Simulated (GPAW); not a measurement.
**Bands by layer and vacuum level of monolayer TiSeS**

Aim: the bands that angle-resolved photoemission would see on monolayer TiSeS, and the vacuum level.

Program: GPAW 26.7.0. Level of theory: DFT, PBEsol, PAW datasets of GPAW, plane waves, scalar-relativistic. Results are calculated unless marked as measured.

**1. Starting point**

Symmetry: P3m1, No. 156, trigonal system. Conventional cell: a = 3.488 Å, b = 3.488 Å, c = 6.182 Å, α = 90.00°, β = 90.00°, γ = 120.00°. Nearest to Se lie 3 Ti at 2.57 Å. Ti has 3 S at 2.41 Å and 3 Se at 2.57 Å nearest. Nearest to S lie 3 Ti at 2.41 Å. Farther neighbours and most contacts between anions are not listed.

As a file:

```xyz
3
Lattice="3.4883 0.0000 0.0000 -1.7441 3.0209 0.0000 0.0000 0.0000 6.1819" Properties=species:S:1:pos:R:3 pbc="T T T"
Se    1.7441    1.0070    1.5035
Ti    0.0000    2.0140    6.0952
S     0.0000    0.0000    4.7651
```

**2. The crystal that the slab is cut from**

The crystal itself, as given and without relaxation, is the reference for what the surface changes.

Input file run.py:

```python
import json
import numpy as np
from ase import Atoms
from ase.parallel import paropen
from gpaw import GPAW, PW, FermiDirac, Mixer, MixerDif, setup_paths

setup_paths.insert(0, '.')
atoms = Atoms(['Se', 'Ti', 'S'],
              cell=[[3.488268, 0.0, 0.0], [-1.744134, 3.020929, 0.0], [0.0, 0.0, 6.181894]],
              scaled_positions=[[0.666667, 0.333333, 0.243211], [0.333333, 0.666667, 0.985977], [0.0, 0.0, 0.770814]],
              pbc=(True, True, True))
params = dict(mode=PW(420),
              xc='PBEsol',
              kpts={'size': (6, 6, 4), 'gamma': True},
              occupations=FermiDirac(0.05),
              nbands=-4,
              maxiter=200,
              txt='gs.txt')
atoms.calc = calc = GPAW(**params)
atoms.get_potential_energy()
ef = calc.get_fermi_level()
nk, ns = len(calc.get_ibz_k_points()), calc.get_number_of_spins()
out = dict(free=atoms.get_potential_energy(force_consistent=True), ef=ef, nel=calc.get_number_of_electrons(), cell=atoms.cell[:], frac=atoms.get_scaled_positions(wrap=False),
           eig=[[calc.get_eigenvalues(k, s) for k in range(nk)] for s in range(ns)], forces=atoms.get_forces(apply_constraint=False))
with paropen('out.json', 'w') as f:
    json.dump(out, f, default=lambda a: a.tolist())
```

Command:

```bash
$ gpaw-setup -f PBEsol Se > setup.log
$ gpaw-setup -f PBEsol Ti > setup.log
$ gpaw-setup -f PBEsol S > setup.log
$ OMP_NUM_THREADS=1 mpirun -n 4 gpaw python run.py > run.log
```

Numbers of over 12 decimals in the logs are rounded to 6 here.

Output:

```text
__  _  _
 | _ |_)|_||  |
 |__||  | ||/\| - 26.7.0

units:  Angstrom and eV
cores:  4
OpenMP: True

Versions:

Paths:

Git-hashes:

OMP_NUM_THREADS: 1

Environment variables:
  GPAW_CPUPY:          False
  GPAW_DEBUG:          False
  GPAW_MPI_BACKEND:    cgpaw
  GPAW_MPI_OPTIONS:    None
  GPAW_NO_C_EXTENSION: False
  GPAW_NO_GPU_MPI:     False
  GPAW_TRACE:          False
  GPAW_USE_GPUS:       False

Input parameters:
  mode=PW(ecut=420.0),
  kpts=MonkhorstPack(size=(6, 6, 4), gamma=True),
  maxiter=200,
  nbands=-4,
  occupations=Occupations(name='fermi-dirac', width=0.05, fixmagmom=False),
  xc=XC(name='PBEsol')

Diagonalizing LCAO Hamiltonian
Converting LCAO to pw mode

         Ti

       S

            Se

Atoms  # Å, Bohr magnetons
|   | symbol |         x |        y |        z |    initial magnetic moments |
|---|--------|-----------|----------|----------|-----------------------------|
| 0 |     Se |  1.744136 | 1.006975 | 1.503505 | ( 0.0000,  0.0000,  0.0000) |
| 1 |     Ti | -0.000002 | 2.013954 | 6.095205 | ( 0.0000,  0.0000,  0.0000) |
| 2 |      S |  0.000000 | 0.000000 | 4.765090 | ( 0.0000,  0.0000,  0.0000) |

Unit cell  # Å
| periodic |         x |        y |        z |  lengths |     angles |
|----------|-----------|----------|----------|----------|------------|
|      yes |  3.488268 | 0.000000 | 0.000000 | 3.488268 |  90.000000 |
|      yes | -1.744134 | 3.020929 | 0.000000 | 3.488268 |  90.000000 |
|      yes |  0.000000 | 0.000000 | 6.181894 | 6.181894 | 119.999998 |

Number of symmetries: 1
Symmetry operations  # r_c * U_cc + t_c -> r_c
|   | kind |            matrix            |
|---|------|------------------------------|
| 0 |  E   |  1, 0, 0,  0, 1, 0,  0, 0, 1 |

BZ-sampling:
  Number of BZ points: 144
  Number of IBZ points: 76

  Monkhorst-Pack size: [6, 6, 4]
  Monkhorst-Pack shift: [0.083333, 0.083333, 0.125]

K-points  # in reciprocal-cell coordinates
|     |                                coordinates |     weight |
|-----|--------------------------------------------|------------|
|   0 | (  0.00000000,   0.00000000,   0.00000000) | 0.00694444 |
|   1 | (  0.00000000,   0.00000000,   0.25000000) | 0.01388889 |
|   2 | (  0.00000000,   0.00000000,   0.50000000) | 0.00694444 |
|   3 | (  0.00000000,   0.16666667,  -0.25000000) | 0.01388889 |
|   4 | (  0.00000000,   0.16666667,   0.00000000) | 0.01388889 |
|   5 | (  0.00000000,   0.16666667,   0.25000000) | 0.01388889 |
|   6 | (  0.00000000,   0.16666667,   0.50000000) | 0.01388889 |
|   7 | (  0.00000000,   0.33333333,  -0.25000000) | 0.01388889 |
|   8 | (  0.00000000,   0.33333333,   0.00000000) | 0.01388889 |
|   9 | (  0.00000000,   0.33333333,   0.25000000) | 0.01388889 |
| ... |                                            |            |
|  75 | (  0.50000000,   0.50000000,   0.50000000) | 0.00694444 |

Plane wave coefficients: 1287
Cutoff: 420.0 eV

Spin-components: 1 (collinear spins)
Bands:           16
Projectors:      16
Spin-degeneracy: 2
Datatype:        complex128

  Storage: CPU
  Wave functions: 25_039_872 bytes (6_259_968 per core)
  Projectors: 43_819_776 bytes (10_954_944 per core)

Parallelization:
  kpt:    4
  domain: 1
  band:   1

Density:
  Valence electrons: 24.0
  Components: 1
  Grid points: [18 18 30]
  Charge: 0.0  # |e|

Potential:
  Grid points: [18 18 30]

species:
  Se:
    name:    Selenium
    Z:       34.0
    valence: 6
    core:    28
    charge:  0.0  # [|e|]
    compensation charges:
      type: gauss
      rc: 0.27  # [Å]
      lmax: 2
    cutoffs:
      filter: 1.77  # [Å]
      core: 2.67  # [Å]
    projectors
    | kind |    occ | energy [eV] | rcut [Å] |
    |------|--------|-------------|----------|
    |   4s |  2.000 |     -17.281 |    0.847 |
    |   4p |  4.000 |      -6.511 |    1.005 |
    |    s |        |       9.930 |    0.847 |
    |    p |        |      20.700 |    1.005 |
    |    d |        |       0.000 |    0.847 |

    Using partial waves for Se as LCAO basis

  Ti:
    name:    Titanium
    Z:       22.0
    valence: 12
    core:    10
    charge:  0.0  # [|e|]
    compensation charges:
      type: gauss
      rc: 0.38  # [Å]
      lmax: 2
    cutoffs:
      filter: 2.23  # [Å]
      core: 1.02  # [Å]
    projectors
    | kind |    occ | energy [eV] | rcut [Å] |
    |------|--------|-------------|----------|
    |   3s |  2.000 |     -62.441 |    1.270 |
    |   4s |  2.000 |      -4.477 |    1.270 |
    |   3p |  6.000 |     -38.776 |    1.058 |
    |   4p |  0.000 |      -1.449 |    1.058 |
    |   3d |  2.000 |      -4.275 |    1.058 |
    |    d |        |      22.937 |    1.058 |

    Using partial waves for Ti as LCAO basis

  S:
    name:    Sulfur
    Z:       16.0
    valence: 6
    core:    10
    charge:  0.0  # [|e|]
    compensation charges:
      type: gauss
      rc: 0.24  # [Å]
      lmax: 2
    cutoffs:
      filter: 1.77  # [Å]
      core: 1.66  # [Å]
    projectors
    | kind |    occ | energy [eV] | rcut [Å] |
    |------|--------|-------------|----------|
    |   3s |  2.000 |     -17.192 |    0.974 |
    |   3p |  4.000 |      -6.978 |    0.979 |
    |    s |        |      10.020 |    0.974 |
    |    p |        |      20.234 |    0.979 |
    |    d |        |       0.000 |    0.900 |

    Using partial waves for S as LCAO basis

Reference energy: -100096.278583  # eV

eigensolver:
  PPCG
  Converge bands: occupied
  niter=2

density mixing:
  MSR1-Mixer
  Pratt-step length: 0.05
  Maximum mixing coefficient: 0.75
  Old densities: 10
  SVD Regularization: 0.005
  Good broyden scale: 1.0
  Trust region scale: 1.0
  Backstep threshold: 4.0
  History deletion threshold: 6.0
  Fourier metric: weight=20.0, sigma=0.015

occupation numbers:
  Fermi-Dirac:
    width: 0.0500  # eV

poisson solver:
  ecut: 3360.0  # eV

xc functional:
  name: PBEsol with 2 nearest neighbor stencil

Initialization done in: 1.235 s

convergence criteria:
- Maximum [total energy] change in last 3 cyles: 0.0005 eV / valence electron
- Maximum integral of absolute [dens]ity change: 0.0001 electrons / valence electron
- Maximum integral of absolute [eigenst]ate change: 4e-08 eV^2 / valence electron
maximum number of iterations: 200

SCF iterations
|iter     |     time |      energy | eigst |  dens |
|---------|----------|-------------|-------|-------|
|iter:   1|       0s |  -19.597772 | +0.03 |       |
|iter:   2|       1s |  -19.411298 | -1.73 | -1.09 |
|iter:   3|       2s |  -19.010058 | -1.09 | -1.16 |
|iter:   4|       2s |  -19.001622 | -1.97 | -1.53 |
|iter:   5|       3s |  -19.005234c| -2.59 | -1.79 |
|iter:   6|       4s |  -19.002088c| -3.09 | -2.19 |
|iter:   7|       5s |  -19.002146c| -3.99 | -3.00 |
|iter:   8|       5s |  -19.002099c| -4.64 | -3.19 |
|iter:   9|       6s |  -19.002099c| -6.02 | -3.60 |
|iter:  10|       7s |  -19.002100c| -7.04 | -4.34c|
|iter:  11|       8s |  -19.002100c| -7.87c| -4.78c|

Converged in 11 steps
SCF loop duration: 8.487 s (0.772 s/step)
Energy contributions relative to reference atoms: (reference = -100096.278583)

Energy contributions:
  Kinetic:          18.248092
  Coulomb:         -20.637578
  Zero:              0.050538
  External:          0.000000
  Xc:              -16.658348
  Entropy:          -0.009606
  Spinorbit:         0.000000
  ----------------------------
  Free energy:     -19.006903
  Extrapolated:    -19.002100

dipole moment: (-5.729710, -9.606529, 17.727721)  # |e|*Ang

Fermi level: 5.405
Eigenvalues  # (at kpt = [0.000, 0.000, 0.000])
| band index |      eig [eV] | occ [0-2] |
|------------|---------------|-----------|
|          0 |       -52.060 |     2.000 |
|        ... |               |           |
|          2 |       -28.381 |     2.000 |
|          3 |       -28.381 |     2.000 |
|          4 |        -8.441 |     2.000 |
|          5 |        -7.074 |     2.000 |
|          6 |         0.213 |     2.000 |
|          7 |         2.585 |     2.000 |
|          8 |         2.585 |     2.000 |
|          9 |         4.879 |     2.000 |
|         10 |         5.656 |     0.013 |
|         11 |         5.656 |     0.013 |
|         12 |         5.758 |     0.002 |
|         13 |         5.758 |     0.002 |
|         14 |         6.248 |     0.000 |
|         15 |         8.860 |     0.000 |

No gap
No difference between direct/indirect transitions

Forces  # eV/Ang
|        x |        y |        z |
|----------|----------|----------|
| -0.00001 |  0.00003 |  0.12282 |  # Se   0
|  0.00001 | -0.00002 | -0.15306 |  # Ti   1
| -0.00001 | -0.00001 |  0.02999 |  # S    2

Force computation time: 0.052  # s
```

Wall time 12 s (4 MPI ranks of Arm Neoverse V1, shared host).

This step gave:

```
free energy  : -19.01 eV
Fermi energy : 5.405 eV
```

(Part 1 of 4 ends here.)

[Logs are printed without paths, hosts, clocks, repeated set-up lines and the standing remarks that a program may print on its own settings, such as how far it seeks lower states.]

[Hosts, paths, dates, database ids (printed as entryN), source tags and the programs' standing remarks are cut or masked in the printed files.]

[Maps of the electrostatic potential energy from the unnamed code leave out the sawtooth potential of an applied field or a dipole correction, so their vacuum need not be flat; work functions include it.]
